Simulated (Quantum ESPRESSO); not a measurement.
# ZnSe (Stilleite): functionals and potentials for phonons

Aim: how far do the phonons of ZnSe (Stilleite) hang on the functional and the potentials?

Method: DFT LDA, scalar-relativistic, plane waves, PseudoDojo norm-conserving pseudopotentials, in Quantum ESPRESSO 7.5.

**What experiment says.**

“Phonon-based partition of (ZnSe-like) semiconductor mixed crystals on approach to their pressure-induced structural transition” (2020, arxiv:2008.07187) quotes from earlier work for ZnSe, zincblende (pure ZnSe, earlier work): Raman mode (TO) about 207 cm⁻¹ [Literature Raman frequency quoted as a normalising parameter in the cross-section model].

## Step 1: Starting point

The structure is cubic, space group F-43m (No. 216). The conventional cell has a = 5.668 Å, b = 5.668 Å, c = 5.668 Å, α = 90.00°, β = 90.00°, γ = 90.00°. Nearest to Zn lie 4 Se at 2.45 Å. Nearest to Se lie 4 Zn at 2.45 Å. Farther neighbours and most contacts between anions are not listed.

## Step 2: A probe with smearing

A cheap run with smearing and empty bands tells whether the crystal has a gap, which decides between fixed occupations and smearing later on.

Contents of probe.in:

```
 &control
    calculation='scf',
    prefix='x',
    outdir='./tmp',
    pseudo_dir='./pseudo',
    tprnfor=.true.,
    tstress=.true.,
    verbosity='high',
 /
 &system
    ibrav=0,
    nat=2,
    ntyp=2,
    ecutwfc=86.0,
    occupations='smearing',
    smearing='gaussian',
    degauss=0.01,
 /
 &electrons
    conv_thr=1.0d-07,
    mixing_beta=0.7,
    electron_maxstep=100,
 /
ATOMIC_SPECIES
 Zn     65.3800  Zn.upf
 Se     78.9710  Se.upf
CELL_PARAMETERS angstrom
    -2.833800000    0.000000000    2.833800000
     0.000000000    2.833800000    2.833800000
    -2.833800000    2.833800000    0.000000000
ATOMIC_POSITIONS crystal
 Zn     0.000000000   0.000000000   0.000000000
 Se     0.250000000   0.250000000   0.250000000
K_POINTS automatic
 6 6 6 0 0 0
```

Started as:

```console
$ OMP_NUM_THREADS=1 mpirun -n 4 pw.x -nk 4 -in probe.in > probe.out
```

The program printed:

```text
[banners, grids, parts of the stress and lines that vanish by symmetry left out]
Program PWSCF v.7.5
     Message from routine setup:
     using ibrav=0 with symmetry is DISCOURAGED, use correct ibrav instead
[...]
kinetic-energy cutoff     =      86.0000  Ry
     charge density cutoff     =     344.0000  Ry
     scf convergence threshold =      1.0E-07
[...]
Exchange-correlation= SLA  PW   NOGX NOGC
                           (   1   4   0   0   0   0   0)
[...]
24 Sym. Ops. (no inversion) found
[...]
(     0          1          0      )
                  (     0          0          1      )
[...]
(  0.0000000  1.0000000  0.0000000 )
                  ( -0.0000000 -0.0000000  1.0000000 )
[...]
(     1          0         -1      )
                  (     0          0         -1      )
[...]
(  0.0000000  1.0000000  0.0000000 )
[...]
(    -1          0          1      )
                  (    -1          0          0      )
[...]
( -0.0000000 -0.0000000  1.0000000 )
                  (  0.0000000 -1.0000000 -0.0000000 )
[...]
number of k points=    16  Gaussian smearing, width (Ry)=  0.0100
[...]
End of self-consistent calculation
[...]
the Fermi energy is     8.5932 ev
!    total energy              =    -660.30154013 Ry
[...]
convergence has been achieved in   7 iterations
[...]
atom    1 type  1   force =     0.00000000    0.00000000   -0.00000000
     atom    2 type  2   force =    -0.00000000   -0.00000000    0.00000000
[...]
Total force =     0.000000     Total SCF correction =     0.000000
[...]
total   stress  (Ry/bohr**3)                   (kbar)     P=      -35.07
[...]
XML data file, charge density, pseudopotentials, collected wavefunctions

   JOB DONE.
```

Run time: 6.8 s. Hardware: 4 MPI ranks of Arm Neoverse V1, shared host; 27 s of CPU time.

Numbers from this step:

| Item | Value |
| --- | --- |
| volume per atom | 22.76 Å³ |
| pressure | -3.507 GPa |
| gap on the k-mesh | 1.028 eV |

A gap of 1.0 eV opens on this mesh, so the crystal is taken as an insulator; the start stands at -3.5 GPa.

## Step 3: Relaxing the cell and atoms

The relaxation runs at a cutoff a fifth above that of the response, since stress converges more slowly with the basis than frequencies do. Forces and stress are brought to rest with tight thresholds.

Contents of relax.in:

```
 &control
    calculation='vc-relax',
    prefix='x',
    outdir='./tmp',
    pseudo_dir='./pseudo',
    tprnfor=.true.,
    tstress=.true.,
    forc_conv_thr=2.0d-05,
    etot_conv_thr=1.0d-07,
    nstep=40,
 /
 &system
    ibrav=0,
    nat=2,
    ntyp=2,
    ecutwfc=103,
    occupations='fixed',
    nbnd=20,
 /
 &electrons
    conv_thr=1.0d-11,
    mixing_beta=0.7,
    electron_maxstep=100,
 /
 &ions
 /
 &cell
    press_conv_thr=0.2,
 /
ATOMIC_SPECIES
 Zn     65.3800  Zn.upf
 Se     78.9710  Se.upf
CELL_PARAMETERS angstrom
    -2.833800000    0.000000000    2.833800000
     0.000000000    2.833800000    2.833800000
    -2.833800000    2.833800000    0.000000000
ATOMIC_POSITIONS crystal
 Zn     0.000000000   0.000000000   0.000000000
 Se     0.250000000   0.250000000   0.250000000
K_POINTS automatic
 8 8 8 0 0 0
```

Started as:

```console
$ OMP_NUM_THREADS=1 mpirun -n 4 pw.x -nk 4 -in relax.in > relax.out
```

The program printed:

```text
[banners, grids, parts of the stress and lines that vanish by symmetry left out]
[banner, memory and clock lines left out]
Program PWSCF v.7.5

[...]
kinetic-energy cutoff     =     103.0000  Ry
     charge density cutoff     =     412.0000  Ry
     scf convergence threshold =      1.0E-11
[...]
energy convergence thresh.=      1.0E-07
     force convergence thresh. =      2.0E-05
     press convergence thresh. =      2.0E-01
     Exchange-correlation= SLA  PW   NOGX NOGC
                           (   1   4   0   0   0   0   0)
[...]
24 Sym. Ops. (no inversion) found
[...]
number of k points=    29
[...]
End of self-consistent calculation
[...]
highest occupied, lowest unoccupied level (ev):     8.0662    9.0962
!    total energy              =    -660.30202868 Ry
[...]
convergence has been achieved in  10 iterations
[...]
atom    1 type  1   force =    -0.00000000    0.00000000   -0.00000000
     atom    2 type  2   force =    -0.00000000   -0.00000000    0.00000000
     Total force =     0.000000     Total SCF correction =     0.000000
[...]
total   stress  (Ry/bohr**3)                   (kbar)     P=      -35.04
[...]
number of bfgs steps    =   0
[...]
CELL_PARAMETERS (angstrom)
[...]
ATOMIC_POSITIONS (crystal)
Zn              -0.0000000000       -0.0000000000        0.0000000000
Se               0.2500000000        0.2500000000        0.2500000000
[...]
New effective cutoffs (rho, wfc):  416.56  104.23
[...]
End of self-consistent calculation
[...]
highest occupied, lowest unoccupied level (ev):     8.3430    9.4448
!    total energy              =    -660.30313392 Ry
[...]
convergence has been achieved in   6 iterations
[...]
atom    1 type  1   force =     0.00000000   -0.00000000    0.00000000
     atom    2 type  2   force =    -0.00000000   -0.00000000   -0.00000000
     Total force =     0.000000     Total SCF correction =     0.000000
[...]
total   stress  (Ry/bohr**3)                   (kbar)     P=      -24.40
[...]
number of bfgs steps    =   1
[...]
CELL_PARAMETERS (angstrom)
[...]
ATOMIC_POSITIONS (crystal)
Zn               0.0000000000        0.0000000000       -0.0000000000
Se               0.2500000000        0.2500000000        0.2500000000
[...]
New effective cutoffs (rho, wfc):  424.15  106.13
[...]
End of self-consistent calculation
[...]
highest occupied, lowest unoccupied level (ev):     8.7720    9.9844
!    total energy              =    -660.30399169 Ry
[...]
convergence has been achieved in  10 iterations
[...]
atom    1 type  1   force =    -0.00000000    0.00000000    0.00000000
     atom    2 type  2   force =     0.00000000   -0.00000000   -0.00000000
     Total force =     0.000000     Total SCF correction =     0.000000
[...]
total   stress  (Ry/bohr**3)                   (kbar)     P=       -6.45
[...]
number of bfgs steps    =   2
[...]
CELL_PARAMETERS (angstrom)
[...]
ATOMIC_POSITIONS (crystal)
[...]
New effective cutoffs (rho, wfc):  426.87  106.81
[...]
End of self-consistent calculation
[...]
highest occupied, lowest unoccupied level (ev):     8.9267   10.1786
!    total energy              =    -660.30404935 Ry
[...]
convergence has been achieved in   8 iterations
[...]
atom    1 type  1   force =    -0.00000000   -0.00000000   -0.00000000
     atom    2 type  2   force =     0.00000000    0.00000000    0.00000000
     Total force =     0.000000     Total SCF correction =     0.000000
[...]
total   stress  (Ry/bohr**3)                   (kbar)     P=        0.44
[...]
number of bfgs steps    =   3
[...]
CELL_PARAMETERS (angstrom)
[...]
ATOMIC_POSITIONS (crystal)
[...]
New effective cutoffs (rho, wfc):  426.69  106.76
[...]
End of self-consistent calculation
[...]
highest occupied, lowest unoccupied level (ev):     8.9167   10.1662
!    total energy              =    -660.30404961 Ry
[...]
convergence has been achieved in   6 iterations
[...]
atom    1 type  1   force =     0.00000000    0.00000000    0.00000000
     atom    2 type  2   force =     0.00000000    0.00000000    0.00000000
     Total force =     0.000000     Total SCF correction =     0.000000
[...]
total   stress  (Ry/bohr**3)                   (kbar)     P=       -0.01
[...]
number of bfgs steps    =   4
[...]
small trust_radius: resetting bfgs history
[...]
CELL_PARAMETERS (angstrom)
[...]
ATOMIC_POSITIONS (crystal)
[...]
New effective cutoffs (rho, wfc):  426.69  106.76
[...]
End of self-consistent calculation
[...]
highest occupied, lowest unoccupied level (ev):     8.9168   10.1662
!    total energy              =    -660.30404961 Ry
[...]
convergence has been achieved in   2 iterations
[...]
atom    1 type  1   force =    -0.00000000    0.00000000   -0.00000000
     atom    2 type  2   force =     0.00000000   -0.00000000    0.00000000
     Total force =     0.000000     Total SCF correction =     0.000000
[...]
total   stress  (Ry/bohr**3)                   (kbar)     P=       -0.00
[...]
bfgs converged in   6 scf cycles and   5 bfgs steps
[...]
End of BFGS Geometry Optimization
     Final enthalpy           =    -660.3040496116 Ry
     File ./tmp/x.bfgs deleted, as requested
[...]
CELL_PARAMETERS (angstrom)
[...]
ATOMIC_POSITIONS (crystal)
Zn               0.0000000000       -0.0000000000        0.0000000000
Se               0.2500000000        0.2500000000        0.2500000000
[...]
Final scf calculation at the relaxed structure.
[...]
kinetic-energy cutoff     =     103.0000  Ry
     charge density cutoff     =     412.0000  Ry
     scf convergence threshold =      1.0E-13
[...]
press convergence thresh. =      2.0E-01
     Exchange-correlation= SLA  PW   NOGX NOGC
                           (   1   4   0   0   0   0   0)
[...]
24 Sym. Ops. (no inversion) found
[...]
number of k points=    29
[...]
End of self-consistent calculation
[...]
highest occupied, lowest unoccupied level (ev):     8.9168   10.1663
!    total energy              =    -660.30404237 Ry
[...]
convergence has been achieved in  12 iterations
[...]
atom    1 type  1   force =     0.00000000   -0.00000000    0.00000000
     atom    2 type  2   force =    -0.00000000    0.00000000   -0.00000000
     Total force =     0.000000     Total SCF correction =     0.000000
[...]
total   stress  (Ry/bohr**3)                   (kbar)     P=        0.01
[...]
XML data file, charge density, pseudopotentials, collected wavefunctions
```

The job ended after 1.7 min (4 MPI ranks).

The steps of the relaxation:

| step | energy less that of the first step (eV) | largest force (eV/Å) | pressure (GPa) | volume (Å³) |
| --- | --- | --- | --- | --- |
| 1 | 0.0000 | 0.0000 | -3.50 | 45.51 |
| 2 | -0.0150 | 0.0000 | -2.44 | 44.70 |
| 3 | -0.0267 | 0.0000 | -0.65 | 43.51 |
| 4 | -0.0275 | 0.0000 | 0.04 | 43.10 |
| 5 | -0.0275 | 0.0000 | 0.00 | 43.12 |
| 6 | -0.0275 | 0.0000 | 0.00 | 43.12 |
| 7 | -0.0274 | 0.0000 | 0.00 | 43.12 |

```
conventional cell, symmetrised  before  after  change
                         a (Å)   5.668  5.567  -1.8 %
                         b (Å)   5.668  5.567  -1.8 %
                         c (Å)   5.668  5.567  -1.8 %
              volume (Å³/atom)   22.76  21.56  -5.3 %
```

Final coordinates:

```
CELL_PARAMETERS angstrom
-2.78329 0.00000 2.78329
0.00000 2.78329 2.78329
-2.78329 2.78329 0.00000
ATOMIC_POSITIONS crystal
Zn 0.00000 0.00000 0.00000
Se 0.25000 0.25000 0.25000
```

The last row of the table of steps is pw.x's closing run on a basis chosen anew for the final cell, so its energy can jump.

Read from the output:

| Quantity | Value |
| --- | --- |
| volume per atom | 21.56 Å³ |
| pressure | 0.001 GPa |
| gap on the k-mesh | 1.249 eV |

The volume changes by -5.3 % from the cell with which this run began.

## Step 4: Ground state

The response is built on this ground state, so it is converged far tighter than an energy would need. With a gap, occupations are fixed, which also allows the response to an electric field.

Contents of scf.in:

```
 &control
    calculation='scf',
    prefix='x',
    outdir='./tmp',
    pseudo_dir='./pseudo',
    tprnfor=.true.,
    tstress=.true.,
 /
 &system
    ibrav=0,
    nat=2,
    ntyp=2,
    ecutwfc=86.0,
    occupations='fixed',
    nbnd=20,
 /
 &electrons
    conv_thr=1.0d-12,
    mixing_beta=0.7,
    electron_maxstep=100,
 /
ATOMIC_SPECIES
 Zn     65.3800  Zn.upf
 Se     78.9710  Se.upf
CELL_PARAMETERS angstrom
    -2.783292649    0.000000000    2.783292649
     0.000000000    2.783292649    2.783292649
    -2.783292649    2.783292649    0.000000000
ATOMIC_POSITIONS crystal
 Zn     0.000000000   0.000000000   0.000000000
 Se     0.250000000   0.250000000   0.250000000
K_POINTS automatic
 8 8 8 0 0 0
```

Started as:

```console
$ OMP_NUM_THREADS=1 mpirun -n 4 pw.x -nk 4 -in scf.in > scf.out
```

The program printed:

```text
[banners, grids, parts of the stress and lines that vanish by symmetry left out]
[banner, memory and clock lines left out]
Program PWSCF v.7.5

[...]
kinetic-energy cutoff     =      86.0000  Ry
     charge density cutoff     =     344.0000  Ry
     scf convergence threshold =      1.0E-12
[...]
Exchange-correlation= SLA  PW   NOGX NOGC
                           (   1   4   0   0   0   0   0)
[...]
24 Sym. Ops. (no inversion) found
[...]
number of k points=    29
[...]
End of self-consistent calculation
[...]
highest occupied, lowest unoccupied level (ev):     8.9168   10.1664
!    total energy              =    -660.30400314 Ry
[...]
convergence has been achieved in  11 iterations
[...]
atom    1 type  1   force =     0.00000000   -0.00000000   -0.00000000
     atom    2 type  2   force =     0.00000000    0.00000000    0.00000000
     Total force =     0.000000     Total SCF correction =     0.000000
[...]
total   stress  (Ry/bohr**3)                   (kbar)     P=       -0.00
[...]
XML data file, charge density, pseudopotentials, collected wavefunctions
```

Elapsed: 15 s, on 4 MPI ranks.

This step gave:

```
pressure          : 0 GPa
gap on the k-mesh : 1.250 eV
```

The cell stands at 0 GPa, close enough for phonons.

(Part 1 of 6 ends here.)

[Host names and launcher messages were left out of these logs when they were recorded.]

[Logs are printed without paths, hosts, clocks, repeated set-up lines and the standing remarks that a program may print on its own settings, such as how far it seeks lower states.]

[Hosts, paths, dates, database ids (printed as entryN), source tags and the programs' standing remarks are cut or masked in the printed files.]
